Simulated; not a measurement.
## HfO2 (P2_1/c): the host for defect calculations

Aim: the runs on the perfect crystal HfO2 (P2_1/c) that a defect calculation needs first.

Calculated with an electronic-structure code; plane-wave PAW DFT, PBEsol; single point of the host's primitive cell on a dense mesh; PAW set soft_1, in the first sound run; inputs show where later runs differ.

**1. The starting structure**

It takes space group P2_1/c (No. 14, monoclinic). Conventional cell: a = 5.096 Å, b = 5.178 Å, c = 5.271 Å, α = 90.00°, β = 99.61°, γ = 90.00°. Hf has 7 O at 2.04 to 2.23 Å nearest. Nearest to O lie 4 Hf at 2.14 to 2.23 Å. Nearest to O lie 3 Hf at 2.04 to 2.13 Å. Farther neighbours and most contacts between anions are not listed.

**2. Primitive cell on a dense mesh**

A dense mesh gives the host's converged energy, against which the supercell's sampling is tested.

The input, dense/input.yaml:

```yaml
crystal:
  lattice:
    - [5.09606214, 0.0, -0.0016483742]
    - [0.0, 5.177530536, 0.0]
    - [-0.8781771501, 0.0, 5.1973371097]
  atoms:
    - { symbol: Hf, position: [0.2771546234, 0.4570220824, 0.7081870587] }
    - { symbol: Hf, position: [0.7228453766, 0.9570220824, 0.7918129413] }
    - { symbol: Hf, position: [0.7228453766, 0.5429779176, 0.2918129413] }
    - { symbol: Hf, position: [0.2771546234, 0.0429779176, 0.2081870587] }
    - { symbol: O, position: [0.4471317417, 0.7417965968, 0.9800218444] }
    - { symbol: O, position: [0.5528682583, 0.2417965968, 0.5199781556] }
    - { symbol: O, position: [0.5528682583, 0.2582034032, 0.0199781556] }
    - { symbol: O, position: [0.4471317417, 0.7582034032, 0.4800218444] }
    - { symbol: O, position: [0.0712950685, 0.3374659197, 0.3407824259] }
    - { symbol: O, position: [0.9287049315, 0.8374659197, 0.1592175741] }
    - { symbol: O, position: [0.9287049315, 0.6625340803, 0.6592175741] }
    - { symbol: O, position: [0.0712950685, 0.1625340803, 0.8407824259] }
basis:
  ecutwfc: 420
  xc_grid: 2
hamiltonian:
  xc: pbesol
  pseudopotentials: { kind: paw, paw: { folder: soft_1 }, xc_functional: pbe }
kpoints:
  mp_grid: { grid: [6, 6, 6] }
scf:
  occupations: { method: fermi_dirac, width: 0.01 }
  max_iter: 80
```

Launch:

```sh
> dft run input.yaml --threads 4 --pin off --max-ram 15073MiB --backend cpu --events-out ev --progress --plain --runs-dir out
```

Numbers of over 12 decimals in the logs are rounded to 6 here.

Output:

```text
Engine: dft, aarch64-unknown-linux-gnu
Pseudopotentials: kind: paw
Pseudopotential: Hf, paw, valence charge 26, recommended cutoff 420 eV (normal), soft_1/Hf.paw
Pseudopotential: O, paw, valence charge 6, recommended cutoff 420 eV (normal), soft_1/O.paw
Functional definition: PBEsol
  exchange = pbesol_x
  correlation = pbesol_c
Crystal: 12 atoms, lattice volume = 137.124 Å³
Basis set: ecut = 420 eV, 2689 PW (Γ), exchange–correlation on 72×72×72 points (8 copies of the dense FFT grid, shifted against one another)
Bands: 88, of which v1, the nominal top of the filled ones, is band 76 counted from 1 (75 counted from 0)
Symmetry: 4 space group operations
Space group: P21/c (ITA 14), of the structure as read, at distance tolerance 5.2e-5 Å
k-points: 80 of 216
Non-local potential: Hf, projectors of the file, l = 0: 3, l = 1: 2, l = 2: 2, l = 3: 3
Non-local potential: O, projectors of the file, l = 0: 2, l = 1: 2, l = 2: 1
PAW form: soft (Blöchl's): semilocal exchange-correlation on the pseudo side does not see the compensation charge
PAW frozen core: Hf, regenerated for the run's functional, and the local potential with it (the file was generated under x = pbe(κ = 0.804, μ = 0.219515), c = pbe(β = 0.066725))
PAW frozen core: O, regenerated for the run's functional, and the local potential with it (the file was generated under x = pbe(κ = 0.804, μ = 0.219515), c = pbe(β = 0.066725))
PAW one-centre angular grid: Hf, 590 points (default); XC on 64 Gauss nodes
PAW one-centre angular grid: O, 110 points (default); XC on 64 Gauss nodes
Initial density: superposition of atomic densities (chi_scale 0.1, normalization cell, long waves kept (reshape's long-wave potential 0.02 eV rms))
Initial wavefunctions: pseudopotential atomic-orbital guess
Functional: x = pbesol(κ = 0.804, μ = 0.123457), c = pbesol(β = 0.046)
SCF iter   1: F=—  HF=-66907.278393 eV  |F-HF|=—  |Δ(HF+E_count)|=         —  Δρ=9.33e-2  dr2=9.75e0  ethr=3.10e-3  ⟨swp⟩=6.0  Hψ=21651  notcnv=0  defer=69
preconditioner: auto → Resta (q_TF=auto, 2.776 Å⁻¹)  ε∞=5.2  [insulator: Δε(μ)=2.964 eV  Ē_g=18.638 eV  σ=0.010 eV  W_gap=1.00  n_scr=48 (ndim 8)  ℏωp=38.1 eV  f_vac=0.007  D(μ)=0.00/eV (n_scr^D=0)  ε∞_Penn≈5.2]
SCF iter   2: F=—  HF=-66905.043388 eV  |F-HF|=—  |Δ(HF+E_count)|=    2.24e0  Δρ=4.18e-2  dr2=2.25e0  ethr=3.10e-3  ⟨swp⟩=2.9  Hψ=14705  notcnv=0  defer=487
SCF iter   3: F=—  HF=-66904.404825 eV  |F-HF|=—  |Δ(HF+E_count)|=   6.39e-1  Δρ=2.22e-2  dr2=6.90e-1  ethr=1.48e-3  ⟨swp⟩=2.0  Hψ=11375  notcnv=0  defer=487
SCF iter   4: F=—  HF=-66904.240426 eV  |F-HF|=—  |Δ(HF+E_count)|=   1.64e-1  Δρ=8.22e-3  dr2=6.59e-2  ethr=4.54e-4  ⟨swp⟩=3.0  Hψ=13503  notcnv=0  defer=487
SCF iter   5: F=—  HF=-66904.269534 eV  |F-HF|=—  |Δ(HF+E_count)|=   2.91e-2  Δρ=3.77e-3  dr2=2.25e-2  ethr=4.34e-5  ⟨swp⟩=2.0  Hψ=11994  notcnv=0  defer=489
SCF iter   6: F=—  HF=-66904.258924 eV  |F-HF|=—  |Δ(HF+E_count)|=   1.06e-2  Δρ=8.63e-4  dr2=1.06e-3  ethr=1.48e-5  ⟨swp⟩=2.1  Hψ=13159  notcnv=0  defer=489
SCF iter   7: F=—  HF=-66904.260368 eV  |F-HF|=—  |Δ(HF+E_count)|=   1.44e-3  Δρ=5.07e-4  dr2=3.16e-4  ethr=6.97e-7  ⟨swp⟩=2.1  Hψ=13372  notcnv=0  defer=483
SCF iter   8: F=—  HF=-66904.260440 eV  |F-HF|=—  |Δ(HF+E_count)|=   7.18e-5  Δρ=1.28e-4  dr2=1.78e-5  ethr=2.08e-7  ⟨swp⟩=2.0  Hψ=11370  notcnv=0  defer=483
SCF iter   9: F=—  HF=-66904.260424 eV  |F-HF|=—  |Δ(HF+E_count)|=   1.63e-5  Δρ=1.03e-4  dr2=1.23e-5  ethr=1.17e-8  ⟨swp⟩=2.0  Hψ=11714  notcnv=0  defer=483
SCF iter  10: F=—  HF=-66904.260422 eV  |F-HF|=—  |Δ(HF+E_count)|=   1.36e-6  Δρ=1.45e-5  dr2=2.37e-7  ethr=8.12e-9  ⟨swp⟩=2.0  Hψ=11228  notcnv=0  defer=483
SCF iter  11: F=-66904.260422 eV  HF=-66904.260422 eV  |F-HF|=6.91e-9  |Δ(HF+E_count)|=   1.74e-7  Δρ=3.92e-6  dr2=2.11e-8  ethr=9.02e-11  ⟨swp⟩=3.3  Hψ=18971  notcnv=0
SCF 1 converged in 11 iterations: F = -66904.260422 eV  dr2 = 2.11e-8
  greatest PAW one-centre occupation: 0.999 electrons in one spin orbital (limit 2), on the Hf atom at site 3 (counted from 0), in its partial waves of l = 3
SCF converged after 11 iterations
Free energy (F): -66904.260422 eV
Harris-Foulkes:  -66904.260422 eV  (|F-HF|=6.91e-9)
Internal energy: -66904.260422 eV  (E = F + TS)
E sigma→0 (E₀):  -66904.260422 eV
Fermi energy:    14.981108 eV
--- Per-component energies (eV) ---
  E_band       = -157.867213
  E_kinetic    = 2971.047117
  E_local      = -29481.907152  (includes V_loc(G=0)·N_el)
  E_nonlocal   = 705.734295
  E_hartree    = 14002.744528
  E_xc         = -1623.480891
  E_vxc        = -1743.989794  (∫ρ·V_xc dr)
  E_paw        = -31573.302694  (= ΣΔE_a)
  E_vpaw       = -614.253547  (= ΣTr[D̂ρ^β])
  E_aug_tail   = 0.006528  (compensation charges beyond the density's cutoff)
  E_ewald      = -21910.388681
  E_core_change = 5.286528  (= ΣΔE_core)
  E_smearing   = -0.000000  (= −TS)
  E_closure    = 0.000000  (closes the sum)
  Σ components = -66904.260422   (vs F -66904.260422, Δ=0.00e0)
```

It took 14 s on 4 threads of Arm Neoverse V2, shared host; peak memory 1.1 GiB; 57 s of CPU time.

Reading the cycles: dr2 is the Hartree energy of the density residual (eV), the measure of convergence; HF is the Harris–Foulkes estimate of the energy, which meets the free energy F at convergence.

**3. Self-consistent run**

This step: plane-wave PAW DFT, PBEsol; single point of the defect-free supercell, a test of its k-points; PAW set soft_1.

System of this step: HfO2 (P2_1/c). The structure is monoclinic, space group P2_1/c (No. 14). Conventional cell: a = 5.096 Å, b = 5.178 Å, c = 5.271 Å, α = 90.00°, β = 99.61°, γ = 90.00°. Hf has 7 O at 2.04 to 2.23 Å nearest. O has 4 Hf at 2.14 to 2.23 Å nearest. Nearest to O lie 3 Hf at 2.04 to 2.13 Å. Farther neighbours and most contacts between anions are not listed.

The input, pristine.sampling/input.yaml:

```yaml
crystal:
  lattice:
    - [-0.8781771501, 5.177530536, 5.1973371097]
    - [4.2178849898, 0.0, 5.1956887355]
    - [5.09606214, 5.177530536, -0.0016483742]
  atoms:
    - { symbol: Hf, position: [0.4440272588, 0.2641597999, 0.0129948236] }
    - { symbol: Hf, position: [0.9440272588, 0.7641597999, 0.5129948236] }
    - { symbol: Hf, position: [0.0129948236, 0.7788181178, 0.9440272588] }
    - { symbol: Hf, position: [0.5129948236, 0.2788181178, 0.4440272588] }
    - { symbol: Hf, position: [0.0559727412, 0.2358402001, 0.4870051764] }
    - { symbol: Hf, position: [0.5559727412, 0.7358402001, 0.9870051764] }
    - { symbol: Hf, position: [0.4870051764, 0.7211818822, 0.5559727412] }
    - { symbol: Hf, position: [0.9870051764, 0.2211818822, 0.0559727412] }
    - { symbol: O, position: [0.1373433498, 0.8426784946, 0.604453247] }
    - { symbol: O, position: [0.6373433498, 0.3426784946, 0.104453247] }
    - { symbol: O, position: [0.104453247, 0.4155249086, 0.1373433498] }
    - { symbol: O, position: [0.604453247, 0.9155249086, 0.6373433498] }
    - { symbol: O, position: [0.3626566502, 0.6573215054, 0.895546753] }
    - { symbol: O, position: [0.8626566502, 0.1573215054, 0.395546753] }
    - { symbol: O, position: [0.395546753, 0.0844750914, 0.3626566502] }
    - { symbol: O, position: [0.895546753, 0.5844750914, 0.8626566502] }
    - { symbol: O, position: [0.3034766386, 0.0373057873, 0.0339892811] }
    - { symbol: O, position: [0.8034766386, 0.5373057873, 0.5339892811] }
    - { symbol: O, position: [0.0339892811, 0.1252282929, 0.8034766386] }
    - { symbol: O, position: [0.5339892811, 0.6252282929, 0.3034766386] }
    - { symbol: O, position: [0.1965233614, 0.4626942127, 0.4660107189] }
    - { symbol: O, position: [0.6965233614, 0.9626942127, 0.9660107189] }
    - { symbol: O, position: [0.4660107189, 0.3747717071, 0.6965233614] }
    - { symbol: O, position: [0.9660107189, 0.8747717071, 0.1965233614] }
basis:
  ecutwfc: 420
  xc_grid: 2
hamiltonian:
  xc: pbesol
  pseudopotentials: { kind: paw, paw: { folder: soft_1 }, xc_functional: pbe }
kpoints:
  mp_grid: { grid: [1, 1, 1], shift: [0.25, 0.25, 0.25] }
scf:
  occupations: { method: fermi_dirac, width: 0.01 }
  max_iter: 80
```

Output:

```text
[...]
Crystal: 24 atoms, lattice volume = 274.249 Å³
Basis set: ecut = 420 eV, 5373 PW (Γ), exchange–correlation on 100×90×100 points (8 copies of the dense FFT grid, shifted against one another)
Bands: 176, of which v1, the nominal top of the filled ones, is band 152 counted from 1 (151 counted from 0)
Symmetry: 4 space group operations
k-points: 1
[...]
SCF iter   1: F=—  HF=-133814.359176 eV  |F-HF|=—  |Δ(HF+E_count)|=         —  Δρ=9.33e-2  dr2=1.95e1  ethr=3.10e-3  ⟨swp⟩=6.0  Hψ=531  notcnv=0  defer=11
[...]
SCF iter  12: F=-133808.334138 eV  HF=-133808.334138 eV  |F-HF|=1.82e-8  |Δ(HF+E_count)|=   1.44e-7  Δρ=3.98e-6  dr2=3.77e-8  ethr=9.02e-11  ⟨swp⟩=4.0  Hψ=464  notcnv=0
SCF 1 converged in 12 iterations: F = -133808.334138 eV  dr2 = 3.77e-8
[...]
SCF converged after 12 iterations
Free energy (F): -133808.334138 eV
[...]
Internal energy: -133808.334138 eV  (E = F + TS)
E sigma→0 (E₀):  -133808.334138 eV
Fermi energy:    15.150316 eV
[...]
```

Elapsed: 1.5 s, on 4 threads; peak memory 0.6 GiB; 5 s of CPU time.

Numbers from this step:

```
energy over dense mesh : 0.007779 eV/atom
```

**4. Defect free supercell relaxed from its symmetric sites**

This cell, the one that will hold the defects, is built from the relaxed host. Its coarser k-points can move the atoms a little, so it is relaxed from the symmetric sites, as the reference for the test of stability.

This step: plane-wave PAW DFT, PBEsol; relaxation of the defect-free supercell from its symmetric sites; PAW set soft_1.

pristine.symmetric/input.yaml, as its differences from pristine.sampling/input.yaml of step 3:

```diff
@@ -41 +41,12 @@
   max_iter: 80
+output:
+  forces: true
+relax:
+  f_tol: 0.01
+  max_steps: 60
+  escape_saddle: false
+checkpoint:
+  write: "../pristine.symmetric.run"
+  compress: false
+  write_wavefunctions: false
+  write_every: 100000
```

Output:

```text
[... repeated set-up lines and file paths are left out, and long positions are rounded to six places ...]
[...]
Crystal: 24 atoms, lattice volume = 274.249 Å³
Basis set: ecut = 420 eV, 5373 PW (Γ), exchange–correlation on 100×90×100 points (8 copies of the dense FFT grid, shifted against one another)
Bands: 183, of which v1, the nominal top of the filled ones, is band 152 counted from 1 (151 counted from 0)
Symmetry: 4 space group operations
k-points: 1
[...]
SCF iter   1: F=—  HF=-133814.358408 eV  |F-HF|=—  |Δ(HF+E_count)|=         —  Δρ=9.34e-2  dr2=1.95e1  ethr=3.10e-3  ⟨swp⟩=6.0  Hψ=552  notcnv=0  defer=17
[...]
SCF iter  10: F=-133808.334138 eV  HF=-133808.334138 eV  |F-HF|=5.08e-7  |Δ(HF+E_count)|=   5.87e-6  Δρ=1.66e-5  dr2=7.49e-7  ethr=8.22e-10  ⟨swp⟩=5.0  Hψ=747  notcnv=0
SCF 1 converged in 10 iterations: F = -133808.334138 eV  dr2 = 7.49e-7
[...]
relax step   1: F+E_penalty+E_count = -133808.33413769 eV  Δ(F+E_penalty+E_count) = +0.000e0 eV  max|allowed force component| = 2.710e-1 eV/Å  Δτ_max = 0.0000 Å  (10 SCF iters, dr2 threshold 2.50e-6 eV, accepted)
[... the SCF cycles and remarks between the steps are left out from here to the last step ...]
relax step   2: F+E_penalty+E_count = -133808.43355230 eV  Δ(F+E_penalty+E_count) = -9.941e-2 eV  max|allowed force component| = 1.820e-1 eV/Å  Δτ_max = 0.0622 Å  (6 SCF iters, dr2 threshold 4.59e-6 eV, accepted)
relax step   3: F+E_penalty+E_count = -133808.46223135 eV  Δ(F+E_penalty+E_count) = -2.868e-2 eV  max|allowed force component| = 2.261e-1 eV/Å  Δτ_max = 0.1204 Å  (8 SCF iters, dr2 threshold 2.07e-6 eV, accepted)
relax step   4: F+E_penalty+E_count = -133808.49237902 eV  Δ(F+E_penalty+E_count) = -3.015e-2 eV  max|allowed force component| = 1.129e-1 eV/Å  Δτ_max = 0.0349 Å  (5 SCF iters, dr2 threshold 2.31e-5 eV, accepted)
relax step   5: F+E_penalty+E_count = -133808.48701311 eV  Δ(F+E_penalty+E_count) = +5.366e-3 eV  max|allowed force component| = 1.339e-1 eV/Å  Δτ_max = 0.0183 Å  (5 SCF iters, dr2 threshold 3.18e-6 eV, rejected (line search))
relax step   6: F+E_penalty+E_count = -133808.49606095 eV  Δ(F+E_penalty+E_count) = -3.682e-3 eV  max|allowed force component| = 2.306e-2 eV/Å  Δτ_max = 0.0088 Å  (7 SCF iters, accepted)
relax step   7: F+E_penalty+E_count = -133808.49616289 eV  Δ(F+E_penalty+E_count) = -1.019e-4 eV  max|allowed force component| = 1.229e-2 eV/Å  Δτ_max = 0.0016 Å  (6 SCF iters, accepted)
SCF iter   1: F=—  HF=-133808.496177 eV  |F-HF|=—  |Δ(HF+E_count)|=         —  Δρ=1.55e-4  dr2=3.90e-5  ethr=1.20e-7  ⟨swp⟩=2.0  Hψ=343  notcnv=0  defer=27
[...]
SCF iter   5: F=-133808.496216 eV  HF=-133808.496216 eV  |F-HF|=4.54e-8  |Δ(HF+E_count)|=   1.64e-8  Δρ=3.40e-6  dr2=2.62e-8  ethr=3.29e-11  ⟨swp⟩=5.0  Hψ=744  notcnv=0
SCF 8 converged in 5 iterations: F = -133808.496216 eV  dr2 = 2.62e-8
relax step   8: F+E_penalty+E_count = -133808.49621636 eV  Δ(F+E_penalty+E_count) = -5.347e-5 eV  max|allowed force component| = 1.901e-3 eV/Å  Δτ_max = 0.0007 Å  (5 SCF iters, accepted)
SCF converged after 5 iterations
Free energy (F): -133808.496216 eV
[...]
Internal energy: -133808.496216 eV  (E = F + TS)
E sigma→0 (E₀):  -133808.496216 eV
Fermi energy:    15.200376 eV
[...]
--- Forces (eV/Å), atoms counted from 1 ---
  atom   1  Hf     0.00066082    -0.00032204    -0.00024427
  atom   2  Hf     0.00066082    -0.00032204    -0.00024427
  atom   3  Hf     0.00045905    -0.00031372    -0.00190094
  atom   4  Hf     0.00045905    -0.00031372    -0.00190094
  atom   5  Hf    -0.00066082     0.00032204     0.00024427
  atom   6  Hf    -0.00066082     0.00032204     0.00024427
  atom   7  Hf    -0.00045905     0.00031372     0.00190094
  atom   8  Hf    -0.00045905     0.00031372     0.00190094
  atom   9  O      0.00075476    -0.00064950    -0.00080512
  atom  10  O      0.00075476    -0.00064950    -0.00080512
  atom  11  O     -0.00067765    -0.00123658     0.00069306
  atom  12  O     -0.00067765    -0.00123658     0.00069306
  atom  13  O     -0.00075476     0.00064950     0.00080512
  atom  14  O     -0.00075476     0.00064950     0.00080512
  atom  15  O      0.00067765     0.00123658    -0.00069306
  atom  16  O      0.00067765     0.00123658    -0.00069306
  atom  17  O      0.00036176    -0.00005675    -0.00078269
  atom  18  O      0.00036176    -0.00005675    -0.00078269
  atom  19  O      0.00167520     0.00013817    -0.00092320
  atom  20  O      0.00167520     0.00013817    -0.00092320
  atom  21  O     -0.00036176     0.00005675     0.00078269
  atom  22  O     -0.00036176     0.00005675     0.00078269
  atom  23  O     -0.00167520    -0.00013817     0.00092320
  atom  24  O     -0.00167520    -0.00013817     0.00092320
  max |Σ_I F_I| component: 4.34e-19 eV/Å
--- Relaxed structure (8 steps of the walk, 7 accepted, 0 SCFs on fresh bases) ---
  F+E_penalty+E_count = -133808.49621636 eV   max|allowed force component| = 1.901e-3 eV/Å
  atoms:
    - { symbol: Hf, position: [0.444162, 0.264851, 0.012717] }
    - { symbol: Hf, position: [0.944162, 0.764851, 0.512717] }
    - { symbol: Hf, position: [0.011513, 0.778943, 0.944427] }
    - { symbol: Hf, position: [0.511513, 0.278943, 0.444427] }
    - { symbol: Hf, position: [0.055838, 0.235149, 0.487283] }
    - { symbol: Hf, position: [0.555838, 0.735149, 0.987283] }
    - { symbol: Hf, position: [0.488487, 0.721057, 0.555573] }
    - { symbol: Hf, position: [0.988487, 0.221057, 0.055573] }
    - { symbol: O, position: [0.135476, 0.843417, 0.604870] }
    - { symbol: O, position: [0.635476, 0.343417, 0.104870] }
    - { symbol: O, position: [0.104983, 0.416824, 0.135968] }
    - { symbol: O, position: [0.604983, 0.916824, 0.635968] }
    - { symbol: O, position: [0.364524, 0.656583, 0.895130] }
    - { symbol: O, position: [0.864524, 0.156583, 0.395130] }
    - { symbol: O, position: [0.395017, 0.083176, 0.364032] }
    - { symbol: O, position: [0.895017, 0.583176, 0.864032] }
    - { symbol: O, position: [0.300725, 0.024589, 0.053116] }
    - { symbol: O, position: [0.800725, 0.524589, 0.553116] }
    - { symbol: O, position: [0.056837, 0.117989, 0.800813] }
    - { symbol: O, position: [0.556837, 0.617989, 0.300813] }
    - { symbol: O, position: [0.199275, 0.475411, 0.446884] }
    - { symbol: O, position: [0.699275, 0.975411, 0.946884] }
    - { symbol: O, position: [0.443163, 0.382011, 0.699187] }
    - { symbol: O, position: [0.943163, 0.882011, 0.199187] }
```

Run time: 7.8 s. Hardware: 4 threads; peak memory 0.63 GiB; 27 s of CPU time.

Step by step:

| step | energy less that of the first step (eV) | largest force component (eV/Å) |
| --- | --- | --- |
| 1 | 0.0000 | 0.2710 |
| 2 | -0.0994 | 0.1820 |
| 3 | -0.1281 | 0.2261 |
| 4 | -0.1582 | 0.1129 |
| 5 | -0.1529 | 0.1339 |
| 6 | -0.1619 | 0.0231 |
| 7 | -0.1620 | 0.0123 |
| 8 | -0.1621 | 0.0019 |

Relaxation step 5 was tried and not accepted.

The run keeps the 4 symmetry operations that it works with, so distortions that break them were not tested.

The atoms that moved most (Å):

| atom | dx | dy | dz | length |
| --- | --- | --- | --- | --- |
| O23 | 0.064 | -0.105 | -0.081 | 0.147 |
| O20 | -0.064 | 0.105 | 0.081 | 0.147 |
| O24 | 0.064 | -0.105 | -0.081 | 0.147 |
| O19 | -0.064 | 0.105 | 0.081 | 0.147 |
| O22 | -0.046 | -0.085 | 0.080 | 0.126 |
| O17 | 0.046 | 0.085 | -0.080 | 0.126 |
| O21 | -0.046 | -0.085 | 0.080 | 0.126 |
| O18 | 0.046 | 0.085 | -0.080 | 0.126 |

The relaxed structure:

```xyz
24
Lattice="-0.8782 5.1775 5.1973 4.2179 0.0000 5.1957 5.0961 5.1775 -0.0016" Properties=species:S:1:pos:R:3 pbc="T T T"
Hf    0.7919    2.3655    3.6845
Hf    5.0098    7.5430    8.8802
Hf    8.0882    4.9494    4.1054
Hf    2.9922    4.9494    4.1071
Hf    3.4260    2.8120    1.5112
Hf    7.6439    7.9896    6.7069
Hf    5.4436    5.4057    6.2843
Hf    0.3475    5.4057    6.2859
O     6.5209    3.8332    5.0853
O     1.4249    3.8332    5.0869
O     2.3588    1.2475    2.7111
O     6.5767    6.4251    7.9068
O     7.0109    6.5219    5.3045
O     1.9149    6.5219    5.3061
O     1.8591    3.9300    2.4846
O     6.0769    9.1075    7.6803
O     0.1103    1.8320    1.6906
O     4.3282    7.0096    6.8863
O     4.5287    4.4405    0.9071
O     3.6506    4.4405    6.1045
O     4.1076    3.3455    3.5050
O     8.3255    8.5230    8.7007
O     4.7852    5.9146    4.2869
O     3.9070    5.9146    9.4843
```

The relaxation ends 6.8 meV an atom lower, with a largest force component of 0.0019 eV/Å.

(Part 1 of 2 ends here.)

[Logs are printed without paths, hosts, clocks, repeated set-up lines and the standing remarks that a program may print on its own settings, such as how far it seeks lower states.]

[Hosts, paths, dates, database ids (printed as entryN), source tags and the programs' standing remarks are cut or masked in the printed files.]

[Runs of the host that timed out are not shown.]

[For some hosts the program warned that the k-mesh of the response run may be too coarse for force constants and the static dielectric constant; such warnings are not always shown.]
